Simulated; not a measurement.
**MnS (Rambergite) in P6_3mc, not its usual structure: exchange against strain, a fit and a prediction**

How does one exchange coupling of MnS (Rambergite) in P6_3mc, not its usual structure follow strain? One row of the series is withheld as a test of the fit.

Calculated with an electronic-structure code; PBEsol with U = 4 eV on Mn d; plane-wave spin-polarised DFT, collinear, PAW, exchange couplings from one run's states; PAW set soft_1.

The database entry behind the starting cell differs from later determinations by our own check (about 0.3 % short against later determinations), so it need not match the best structure at ambient conditions.

In doubt: couplings from runs with rigid moments are approximate, which bears on exchange couplings and what follows from them; warnings of the run leave room for a lower electronic state (in some of the runs), so energies may not be the lowest and differences between runs may mislead.

## 1. The structure

Symmetry: P6_3mc, No. 186, hexagonal system. Conventional cell: a = 3.976 Å, b = 3.976 Å, c = 6.432 Å, α = 90.00°, β = 90.00°, γ = 120.00°. Mn has 4 S at 2.41 to 2.48 Å nearest. Nearest to S lie 4 Mn at 2.41 to 2.48 Å. Farther neighbours and most contacts between anions are not listed.

## 2. The reference run

Input file input.yaml:

```yaml
crystal:
  lattice:
    - [3.976, 0.0, 0.0]
    - [-3.976, 6.8866340108, 0.0]
    - [-1.988, 3.4433170054, 6.432]
  atoms:
    - { symbol: Mn, position: [0.3333333333, 0.3333333334, 0.0], spin: 4.3 }
    - { symbol: Mn, position: [0.3333333333, 0.8333333333, 0.0], spin: -4.3 }
    - { symbol: Mn, position: [0.6666666667, 0.9166666666, 0.5], spin: 4.3 }
    - { symbol: Mn, position: [0.6666666667, 0.4166666666, 0.5], spin: -4.3 }
    - { symbol: S, position: [0.3333333333, 0.1408333333, 0.385] }
    - { symbol: S, position: [0.3333333333, 0.6408333333, 0.385] }
    - { symbol: S, position: [0.6666666667, 0.7241666666, 0.885] }
    - { symbol: S, position: [0.6666666667, 0.2241666666, 0.885] }
magnetization:
  spin_polarized: true
kpoints:
  mp_grid: { grid: [8, 8, 8] }
  band_path:
    path:
      - [0.0, 0.0, 0.0]
      - [-0.5477651002, 0.5477651002, 0.2738825501]
      - [-0.4522348998, 0.4522348998, -0.2738825501]
      - [0.0, 0.0, -0.5]
      - [0.0, 0.0, 0.0]
      - [0.0, -0.5, -0.5]
      - [-0.5, 0.0, -0.25]
    npoints: 11
hamiltonian:
  xc: pbesol
  hubbard:
    sites: [{ species: Mn, l: d, u_eff: 4.0, starting_ns: occupation_matrices }]
    projectors: ortho-atomic
  pseudopotentials: { kind: paw, paw: { folder: soft_1 }, xc_functional: pbe }
scf:
  occupations: { method: fermi_dirac, width: 0.05 }
  lower_state_search: "off"
output:
  write_bands: true
  eigenstates:
    nscf_kmesh: { grid: [8, 8, 8] }
    top_band: c84
    exchange_couplings: { magnetic: [{ species: Mn }] }
checkpoint:
  read: ground.run
```

Launch:

```sh
> dft run input.yaml --threads 4 --pin off --max-ram 8192MiB --backend cpu --events-out ev --progress --plain --runs-dir out
```

Numbers of over 12 decimals in the logs are rounded to 6 here.

Output:

```text
[...]
k-point 0 ↑: bands = [... 38 lower, 5.5327, 5.6830, 6.0850, 6.1615, 8.6537, 9.2673, 9.5647, 9.7707, ... 15 higher]
  k-point 1 ↑: bands = [... 38 lower, 5.5505, 5.6466, 6.0015, 6.0855, 8.8514, 9.2555, 9.5723, 9.7761, ... 15 higher]
  k-point 2 ↑: bands = [... 38 lower, 5.4918, 5.5909, 5.7346, 6.0881, 9.2480, 9.2974, 9.5800, 9.7885, ... 15 higher]
  k-point 149 ↓: bands = [... 38 lower, 4.5524, 4.7857, 5.0038, 5.3475, 9.2351, 9.4273, 9.5296, 9.7051, ... 15 higher]
Occupation matrices written to <dir>
[key lines of the parts left out:]
SCF converged after 13 iterations
Magnetization: 0.0000 μB (42.0000 up, 42.0000 down)
Free energy (F): -19014.746823 eV
Fermi energy:    7.484456 eV
```

The job ended after 4.9 min (4 threads of AMD EPYC 9R14 (Zen 4), shared host; peak memory 4.7 GiB).

No rotation is typed; constrained moments failed or did not fit here, and the run fell back to rigid ones.

The state is antiferromagnetic, the couplings are taken by the formula for rigid moments, and E = −Σ J_ij e_i·e_j over ordered pairs of unit vectors. The series follows the Mn–Mn pairs at 3.98 Å that are the strongest in this run. The other runs scale the cell and the atoms with it by 1 + ε, without relaxing, and converge the same order anew.

## 3. The series

| strain ε (%) | J (meV) | mean-field temperature (K) | largest moment (μB) | cheapest rotation on the mesh | gap |
| --- | --- | --- | --- | --- | --- |
| -4 | -12.08 | 327 | 4.11 | negative | open |
| -2 | -8.9 | 240 | 4.20 | negative | open |
| 0 | -6.467 | 174 | 4.27 | negative | open |
| +2 | ? | ? | ? | ? | ? |
| +4 | -3.271 | 86.0 | 4.41 | negative | open |

The cheapest rotation is the lowest energy of a small turn of the moments; a negative one marks a state that is not the lowest by its couplings. Wanted: J at strain ε = +2 %.

## 4. The fit

J is a net of several terms, and no law is assured; as a first guess try a power of the distance, |J| ∝ d^(−n), a straight line of ln|J| against ln(1 + ε): ln|J| = a + b ln(1 + ε), with n = −b.

| x = ln(1 + ε) | y = ln\|J\| | x − x̄ | y − ȳ | fit |
| --- | --- | --- | --- | --- |
| -0.04082 | 2.492 | -0.0354 | 0.559 | 2.512 |
| -0.02020 | 2.186 | -0.0148 | 0.254 | 2.174 |
| 0 | 1.867 | 0.00545 | -0.0656 | 1.843 |
| 0.03922 | 1.185 | 0.0447 | -0.747 | 1.200 |

With x̄ = -0.005451 and ȳ = 1.932, least squares gives b = Σ(x − x̄)(y − ȳ)/Σ(x − x̄)² = -16.39 and a = ȳ − b x̄ = 1.843. At x = 0.01980 the line gives y = 1.518, so J = -4.57 meV.

## 5. Outcome

| Quantity | Value |
| --- | --- |
| J predicted by the fit | -4.57 meV |
| J of the withheld run | -4.64 meV |
| mean-field temperature of the withheld run | 124 K |
| largest moment of the withheld run | 4.34 μB |
| its cheapest rotation and gap | negative, open |

The fit predicts -4.57 meV, and the withheld run gave -4.64 meV: a miss of 1.5 %. The line holds the rows used within 3 % of J. In 5 of the 5 runs the program gave no Tyablikov temperature (state not lowest). In every row the state is not the lowest by its own couplings, so another order may lie lower. At -4 and -2 another pair is stronger than the one followed. Where the cheapest rotation is negative the state is not the lowest by its own couplings, or nearly so, and the mean-field temperature can be that of another order; the fit is made on J alone.

Caveats: Computed site moments are counted inside spheres whose size follows the cell. Couplings at rigid moments can miss size and sign. Atoms were strained with the cell and not relaxed. Temperatures are mean-field values for classical spins, which lie above the model's own transition. Against total energies, these couplings put the other orders at 11 meV («antiferro q=(0,1/2,0) +−+−», self-consistent 9.6), 26 meV («antiferro +−», self-consistent 26), 50 meV («antiferro q=(0,0,1/2) +−+−», self-consistent 50) and 80 meV («ferro ++», self-consistent 79) a magnetic atom above «antiferro q=(0,1/2,1/2) +−+−» (free energies at a smearing of 0.05 eV; pairs out to 9.9 Å, the last 1 Å of which moves the sums by up to 0.052 meV; q in fractions of the reciprocal vectors of the smallest cell). The cell is a database entry; whether it is the phase that this substance takes at low temperature was not checked, so the results belong to this structure alone. The program's own search for lower states was off in the run that this rests on.

[Logs and program files are shortened in this print: banners, set-up blocks, solver, clock and traceback lines can be left out without a mark of their own.]

[Logs are printed without paths, hosts, clocks, repeated set-up lines and the standing remarks that a program may print on its own settings, such as how far it seeks lower states.]

[Hosts, paths, dates, database ids (printed as entryN), source tags and the programs' standing remarks are cut or masked in the printed files.]

[Where a cell is said to come from a database of computed structures, the database is the Materials Project.]
